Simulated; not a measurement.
# Charge state −1 of Cs_B in BP (F-43m), part 2 of 2

Wanted: the geometry of Cs_B at charge −1 in BP (F-43m), and the states that it brings. We take a cell of 54 host atoms with 1 B taken out and 1 Cs put in.

Plane-wave PAW DFT, r2SCAN; relaxation and single points of a defect supercell at fixed charge in a uniform background.

So far: Set-up; Geometry, r2SCAN.

## Step 3: Single point

Level of this step: plane-wave PAW DFT, r2SCAN; single point of a charged defect supercell on the structure relaxed with r2SCAN; PAW set soft_1.

This run also reports how far each state near the gap is spread, and the spin density at the nuclei.

Input file qm1_M1.point/input.yaml:

```yaml
crystal:
  checkpoint: "../qm1_M1.relax.run"
  host: checkpoint
total_charge: -1
basis:
  ecutwfc: 500
  xc_grid: 2
hamiltonian:
  xc: r2scan
  pseudopotentials: { kind: paw, paw: { folder: soft_1 } }
kpoints:
  mp_grid: { grid: [2, 2, 2], shift: [0.5, 0.5, 0.5] }
magnetization:
  spin_polarized: true
  initial_magnetization: 1
  spin_locking: { lock_magnetization: hard }
scf:
  occupations: { method: fixed }
  max_iter: 80
output:
  forces: true
  eigenvalues: true
  charged_corrections:
    epsilon: 9.31
    static_epsilon: 9.42
    defect_position: [0.666667, 0.333333, 0.666667]
  eigenstates: { localisation: true }
  populations: true
  efg: {}
  band_densities: [{ bands: [v1, v1] }, { bands: [c1, c1] }]
  write_density: true
  write_potential: true
  volumetric_format: npy
  elf: true
checkpoint:
  read: "../qm1_M1.relax.run"
  write: "../qm1_M1.point.run"
  compress: false
  write_wavefunctions: false
  write_every: 100000
```

Launch:

```
$ dft run input.yaml --threads 4 --pin off --max-ram 7536MiB --backend cpu --events-out ev --progress --plain --runs-dir out
```

Numbers of over 12 decimals in the logs are rounded to 6 here.

Output:

```text
[...]
crystal.checkpoint: the structure is that of <dir>, a `relax` run, at its step 13: its result, under r2scan at a charge of -1 e; 54 atoms read, 0 with a starting moment; crystal.structure_sha256 for this input is
Cs: output.efg is read without spin–orbit coupling, which moves field gradients at and beside such atoms by some per cent and up to a factor of two; PAW files take it under magnetization.noncollinear and magnetization.spin_orbit
[...]
Crystal: 54 atoms, lattice volume = 630.129 Å³
Basis set: ecut = 500 eV, 16049 PW (Γ), exchange–correlation on 144×144×144 points (8 copies of the dense FFT grid, shifted against one another)
Bands: 166, of which v1, the nominal top of the filled ones, is band 112 counted from 1 (111 counted from 0)
Symmetry: 1 space group operations
[...]
k-points: 4 of 8 (time reversal used)
[...]
Stability of the state it starts from, as read at its close in the collinear treatment: not read, because the mixer in use, unlike msr1, does not test its closes by its own steps (another_mixer); its run was given moments
Starting moments: Σ|m| = 1 μB on 54 of 54 sites; this step starts from the density that it was given
[...]
SCF iter   1: F=—  HF=-30257.346895 eV  |F-HF|=—  |Δ(HF+E_count)|=         —  Δρ=1.19e-6 (↑1.19e-6 ↓1.19e-6)  dr2=3.41e-8  dr2_τ=1.39e-10  dr2_m=4.51e-12  M=1.000 μB ∫|m|=1.126 μB  β_m=1.20  ethr=4.84e-11  ⟨swp⟩=3.0  Hψ=3101  notcnv=0
[...]
SCF iter   2: F=-30257.346895 eV  HF=-30257.346895 eV  |F-HF|=5.92e-9  |Δ(HF+E_count)|=   4.37e-9  Δρ=9.19e-7 (↑9.18e-7 ↓9.19e-7)  dr2=2.05e-8  dr2_τ=8.49e-11  dr2_m=8.69e-13  M=1.000 μB ∫|m|=1.126 μB  ethr=1.53e-11  ⟨swp⟩=8.0  Hψ=5707  notcnv=0
SCF 1 converged in 2 iterations: F = -30257.346895 eV  dr2 = 2.05e-8
[...]
this state was not tested for a lower state beside it, because the mixer in use, unlike msr1, does not test its closes by its own steps (another_mixer; see scf.mixing.algorithm and scf.lower_state_search)
SCF converged after 2 iterations
Magnetization: 1.0000 μB (112.0000 up, 111.0000 down)
Absolute magnetization: 1.1283 μB (∫|ρ↑−ρ↓|, with the PAW one-centre terms)
[...]
Per-site moments (μB) at R_I (Å): [(0.000968601, 0.809734), (0.00750164, 0.800530), (0.0010727, 0.809829), [... 51 left out ...]
Free energy (F): -30257.346895 eV
[...]
Internal energy: -30257.346895 eV  (E = F + TS)
E sigma→0 (E₀):  -30257.346895 eV
Fermi energy:    10.830648 (↑ 10.638075, ↓ 10.830648) eV
[...]
--- Forces (eV/Å), atoms counted from 1 ---
  atom   1  B      0.00066849     0.00028091     0.00053348
  atom   2  P     -0.00102688     0.00071299    -0.00157062
  [... 19 atoms left out ...]
  atom  22  P     -0.00079200    -0.00039895    -0.00212029
  [... 1 atom left out ...]
  atom  24  P      0.00029941    -0.00002188     0.00439915
  atom  25  B      0.00032409     0.00214881    -0.00101411
  [... 2 atoms left out ...]
  atom  28  P      0.00195406     0.00417629     0.00305796
  atom  29  B     -0.00118444    -0.00369844    -0.00326782
  [... 5 atoms left out ...]
  atom  35  B     -0.00073938    -0.00016714     0.00444273
  [... 1 atom left out ...]
  atom  37  B      0.00179956     0.00146184    -0.00180260
  [... 2 atoms left out ...]
  atom  40  P      0.00454439     0.00012719     0.00065409
  [... 2 atoms left out ...]
  atom  43  B     -0.00005791    -0.00021660     0.00079555
  [... 3 atoms left out ...]
  atom  47  Cs     0.00284679     0.00200099     0.00269523
  [... 7 atoms left out ...]
  max |Σ_I F_I| component: 1.79e-3 eV/Å
--- PAW observables at the nuclei: V_zz in 10²¹ V/m², potentials from the cell's mean, atoms counted from 1 ---
  [... 42 lines on atoms farther from the defect left out ...]
  atom  22  P  V_zz =    -7.200043   η = 0.0345   by run symmetry: allowed
            electrostatic potential = -1496.963976 V   contact ρ = 16085.914624 e/Å³   contact ρ_s (e/Å³): all electrons -0.064782, valence -0.061088
  [... 2 lines on atoms farther from the defect left out ...]
  atom  24  P  V_zz =    -4.865215   η = 0.0423   by run symmetry: allowed
[...]
atom  25  B  V_zz =    -0.372762   η = 0.5704   by run symmetry: allowed
[...]
atom  28  P  V_zz =    -3.441685   η = 0.0198   by run symmetry: allowed
[...]
atom  29  B  V_zz =    -0.381979   η = 0.4185   by run symmetry: allowed
[...]
atom  35  B  V_zz =    -0.308978   η = 0.7320   by run symmetry: allowed
[...]
atom  37  B  V_zz =    -0.280568   η = 0.7338   by run symmetry: allowed
[...]
atom  40  P  V_zz =    -4.956800   η = 0.0431   by run symmetry: allowed
[...]
atom  43  B  V_zz =    -0.460064   η = 0.5660   by run symmetry: allowed
[...]
atom  47  Cs V_zz =    -1.747984   η = 0.4380   by run symmetry: allowed
[...]
--- Charged-cell corrections in eV (Makov–Payne, q = -1.000 e, ε = 9.310 of the electrons, 9.420 with the ions) ---
[...]
E_corr1          = +0.260537  (monopole, q²α_M/2εL)
  F Makov-Payne    = n/a  (the rows are of the electrons' constant alone; dft place-levels tells what screens the charge)
[...]
--- Band table (eV; the first three rows and the last of 8) ---
[...]
[... further k-points left out ...]
--- Löwdin populations: 54 sites ---
  site symbol       q [e]    m [muB]
     0      B      3.6543     0.0022
     1      P      4.2266    -0.0009
  [... 19 atoms left out ...]
    21      P      4.6404    -0.0009
  [... 1 atom left out ...]
    23      P      4.5974     0.1401
    24      B      3.7203     0.0295
  [... 2 atoms left out ...]
    27      P      4.5699     0.2130
    28      B      3.7252     0.0275
  [... 5 atoms left out ...]
    34      B      3.7150     0.0388
  [... 1 atom left out ...]
    36      B      3.7099     0.0539
  [... 2 atoms left out ...]
    39      P      4.5993     0.1354
  [... 2 atoms left out ...]
    42      B      3.7308     0.0069
  [... 3 atoms left out ...]
    46     Cs      7.9908     0.0168
  [... 7 atoms left out ...]
  spilling = 0.010572 (of n_electrons = 223.000000)
--- Band densities, each state counted as filled ---
  window                                       electrons  max residual (eV)  cut levels
  bands: [v1, v1]                    1.000000 + 1.000000             1.2e-5           0
  bands: [c1, c1]                    1.000000 + 1.000000             1.5e-5           1
```

Wall time 49 s (4 threads of Arm Neoverse V2, shared host); peak memory 3 GiB.

From eigenstates.tsv, first k-point; energies on the run's zero. The participation number counts the atoms that a state is spread over, of 54; bands count from 0.

| spin | band | energy (eV) | occupation | participation | largest share on | share |
| --- | --- | --- | --- | --- | --- | --- |
| down | 105 | 8.635 | 1.00 | 42.3 | B41 | 0.05 |
| down | 106 | 9.125 | 1.00 | 47.3 | P40 | 0.03 |
| down | 107 | 9.129 | 1.00 | 47.5 | P28 | 0.04 |
| down | 108 | 9.156 | 1.00 | 14.6 | P40 | 0.14 |
| down | 109 | 10.052 | 1.00 | 12.6 | P22 | 0.24 |
| down | 110 | 10.371 | 1.00 | 21.8 | P40 | 0.12 |
| down | 111 | 10.464 | 0.00 | 21.0 | P28 | 0.16 |
| down | 112 | 11.547 | 0.00 | 48.9 | P28 | 0.04 |
| down | 113 | 11.547 | 0.00 | 49.1 | P40 | 0.03 |
| down | 114 | 11.692 | 0.00 | 49.5 | P14 | 0.04 |
| down | 115 | 11.880 | 0.00 | 44.4 | P48 | 0.04 |
| up | 106 | 8.910 | 1.00 | 15.2 | P28 | 0.15 |
| up | 107 | 9.078 | 1.00 | 47.6 | B41 | 0.03 |
| up | 108 | 9.087 | 1.00 | 46.8 | P40 | 0.04 |
| up | 109 | 10.012 | 1.00 | 11.3 | P22 | 0.26 |
| up | 110 | 10.162 | 1.00 | 22.8 | P28 | 0.14 |
| up | 111 | 10.168 | 1.00 | 22.0 | P40 | 0.12 |
| up | 112 | 11.523 | 0.00 | 49.1 | P28 | 0.03 |
| up | 113 | 11.530 | 0.00 | 49.2 | P40 | 0.03 |
| up | 114 | 11.673 | 0.00 | 49.8 | P14 | 0.03 |
| up | 115 | 11.858 | 0.00 | 44.3 | P48 | 0.04 |
| up | 116 | 11.865 | 0.00 | 44.1 | P48 | 0.04 |

Valence electrons by atom (Löwdin), nearest atoms first, with the excess over far atoms of the same element, which can also hold differences between inequivalent host sites (the log counts sites from 0):

| atom | distance from the centre (Å) | electrons | excess |
| --- | --- | --- | --- |
| Cs47 | 0.04 | 7.991 | - |
| P28 | 2.72 | 4.570 | 0.301 |
| P24 | 2.74 | 4.597 | 0.328 |
| P40 | 2.76 | 4.599 | 0.330 |
| P22 | 2.81 | 4.640 | 0.371 |
| B25 | 3.24 | 3.720 | 0.069 |
| B43 | 3.24 | 3.731 | 0.079 |
| B29 | 3.24 | 3.725 | 0.074 |

The largest moments in the atoms' spheres: P28 0.07, P24 0.04, P40 0.04, B37 0.03, B5 0.03, B51 0.02 μB.

Isotropic hyperfine couplings from the contact spin densities (Fermi contact term with core polarisation, no dipolar part), the largest:

| atom | isotope | distance from the centre (Å) | contact spin density (e/Å³) | A (MHz) |
| --- | --- | --- | --- | --- |
| P28 | 31P | 2.72 | 1.05 | 282.4 |
| P24 | 31P | 2.74 | 0.746 | 200.2 |
| P40 | 31P | 2.76 | 0.721 | 193.6 |
| P34 | 31P | 4.93 | 0.256 | 68.8 |
| P20 | 31P | 4.93 | 0.248 | 66.5 |
| P4 | 31P | 4.93 | 0.248 | 66.4 |
| P2 | 31P | 4.93 | 0.154 | 41.3 |
| B37 | 11B | 3.24 | 0.151 | 32.1 |
| B5 | 11B | 3.25 | 0.145 | 30.9 |
| B51 | 11B | 3.25 | 0.134 | 28.5 |

Spin density in the ac plane at fractional y = 0.333, through the centre, with atoms of B and Cs within 0.45 Å of it.

Ten even steps from '0' (-0.23 × 1e-2 e/Å³) to '9' (2.06 × 1e-2 e/Å³), each cell a mean:
```
111111112322222221011111111
111111222222245542101222111
100111222211224543100122211
111100112111112332110012221
111111101111111111110001121
100011211111112211000000111
000001332222122321100111001
111101364343212210010111101
233320156323211110011123321
123442023311211111222123442
001133101111121111233123542
111012210111112111222112442
112111221001111222211111232
011111111100111123221111222
100000112111011113431111222
242100112111101233331112223
398421122221110146521112222
268741122111221024642112221
123320111111122101232101221
011100121001012431011110111
100001453001101343101110111
100001587201210134200110111
100001389500121023100011011
111100124310111012100111111
```
Columns run along a (9.6 Å), rows up along c (9.6 Å). Atoms in or near the plane, at fractional coordinates: B at (0.00, 0.00), B at (0.00, 0.33), B at (0.00, 0.67), B at (0.33, 0.00), B at (0.33, 0.33), B at (0.33, 0.67), B at (0.67, 0.00), B at (0.67, 0.33), Cs at (0.67, 0.67).

Electrostatic potential energy in the ac plane at fractional y = 0.333, through the centre, with atoms of B and Cs within 0.45 Å of it. With pseudopotentials it is smooth inside the atoms' cores, unlike the true potential.

Ten even steps from '0' (-31 eV) to '9' (12 eV), each cell a mean:
```
005877762016877873005877772
547863467557988898657853477
889873147899999999999862147
999986447999999999999986447
999999778999998777899999778
899999877899997544579999877
379999831379997434447999841
027999830038998534444799950
005876762017999744444689983
557863367557899864434589987
888872147888888997655789887
789986447999877899988899987
789999778999987899999999988
889999877899998888999999987
479999841379999852479999852
027999840028999840027999840
005876772006877772005877772
446853467547863367446863467
888862147889873137888863147
999986347999986347999986447
999999778999999778999999878
899999877899999877899999877
379999831378888841379999841
027999830027877840027999840
```
Columns run along a (9.6 Å; values clipped at the 3rd and 97th percentile), rows up along c (9.6 Å). Atoms in or near the plane, at fractional coordinates: B at (0.00, 0.00), B at (0.00, 0.33), B at (0.00, 0.67), B at (0.33, 0.00), B at (0.33, 0.33), B at (0.33, 0.67), B at (0.67, 0.00), B at (0.67, 0.33), Cs at (0.67, 0.67).

Valence density in the ac plane at fractional y = 0.333, through the centre, with atoms of B and Cs within 0.45 Å of it. It is the smooth field of the valence electrons, not physical close to the nuclei.

Ten even steps from '0' (0.0 e/Å³) to '9' (1.1 e/Å³), each cell a mean:
```
566544566566544456566544566
555665566544433344455665566
323355554322222222222455554
211124554211111221111134554
210013565210012343210013565
421012466420013798731001366
542112356531114996884101356
465323465453113780078311245
567654566565322496159521246
655665566555432258999622245
433355554334443223677422234
332224554222334321222211234
421112565211124432111011244
531111366421113454210001245
642111356532112466532111356
454322355454322465454322355
566544566566544567566544566
556665566555665566655665566
333455554323355555433455555
211234554211124554311134554
210013565211112565310012565
311012466421112466421001356
532112366643223466642111356
454222455465434465454322355
```
Columns run along a (9.6 Å), rows up along c (9.6 Å). Atoms in or near the plane, at fractional coordinates: B at (0.00, 0.00), B at (0.00, 0.33), B at (0.00, 0.67), B at (0.33, 0.00), B at (0.33, 0.33), B at (0.33, 0.67), B at (0.67, 0.00), B at (0.67, 0.33), Cs at (0.67, 0.67).

From the caveats of place-levels on the r2SCAN run of this state at a 2×2×2 shifted mesh, each cut to its opening words:

- charge −1 (1 μB): it parts from the run at its places by a charge that spreads by about 2.2 Å along one vector (1.4 Å or more is wide), by its potential at epsilon 9.31, taken [...]
- charge −1 (1 μB): its alignment with the host at atomic sites is doubtful: the mean over the far sites moves by +0.0894 eV from their farther parts to their nearer, more than [...]
- charge −1 (1 μB): filled levels lie above empty ones at the fixed electron count
- charge −1 (1 μB): flagged: stability check not made

## Step 4: Outcome

- charge: −1
- total moment: 1.00 μB, locked in the input
- energy gained in the first finished relaxation of this state as set up: 23.50 eV, from the randomly displaced start
- largest displacement from the ideal sites: 0.85 Å
- neighbours of Cs47: P 2.74, P 2.75, P 2.75, P 2.77, B 3.20, B 3.22, B 3.22, B 3.23, B 3.23, B 3.24, B 3.24, B 3.26, B 3.26, B 3.27 Å
- move of Cs47 off its site: 0.04 Å
- states at the filling edge: highest filled above lowest empty

**Reading.** At charge −1 the cell relaxes by 23.50 eV from its start (a figure that depends in part on that start) in its first finished relaxation; after the last one (r2SCAN) atoms stand up to 0.85 Å from the ideal sites. place-levels (r2SCAN) holds charge −1 at 1 μB, and puts (0/−1) at 1.22 eV and (−1/−2) at 1.48 eV (with band filling) above the valence top, with a gap of 1.41 eV. The energy fell by 23.500 eV from the randomly displaced start; against the sites as typed, P22 ends farthest off, by 0.85 Å, once the mean shift is taken out. Against a neutral run at the same places, place-levels reads the difference in charge as wide (2.16 Å where it is widest against the cell, wide from 1.36 Å); the carrier so read can be that of either run. Under r2SCAN at a 2×2×2 shifted mesh, the highest filled level lies above the lowest empty one, over k-points or spin channels, which fixed occupations don't describe. Under r2SCAN the spin or a carrier reads as spread out; as far as it is, those hyperfine couplings shrink as the cell grows and aren't those of a centre alone. Keep in mind: r2SCAN makes the gap too small and tends to spread out bound carriers; spin–orbit coupling, which can matter with heavy atoms, is left out.

[Logs are printed without paths, hosts, clocks, repeated set-up lines and the standing remarks that a program may print on its own settings, such as how far it seeks lower states.]

[Hosts, paths, dates, database ids (printed as entryN), source tags and the programs' standing remarks are cut or masked in the printed files.]

[A defect's name tells the site on which it was built; relaxed atoms can leave that site.]

[For some hosts the program warned that the k-mesh of the response run may be too coarse for force constants and the static dielectric constant; such warnings are not shown here.]
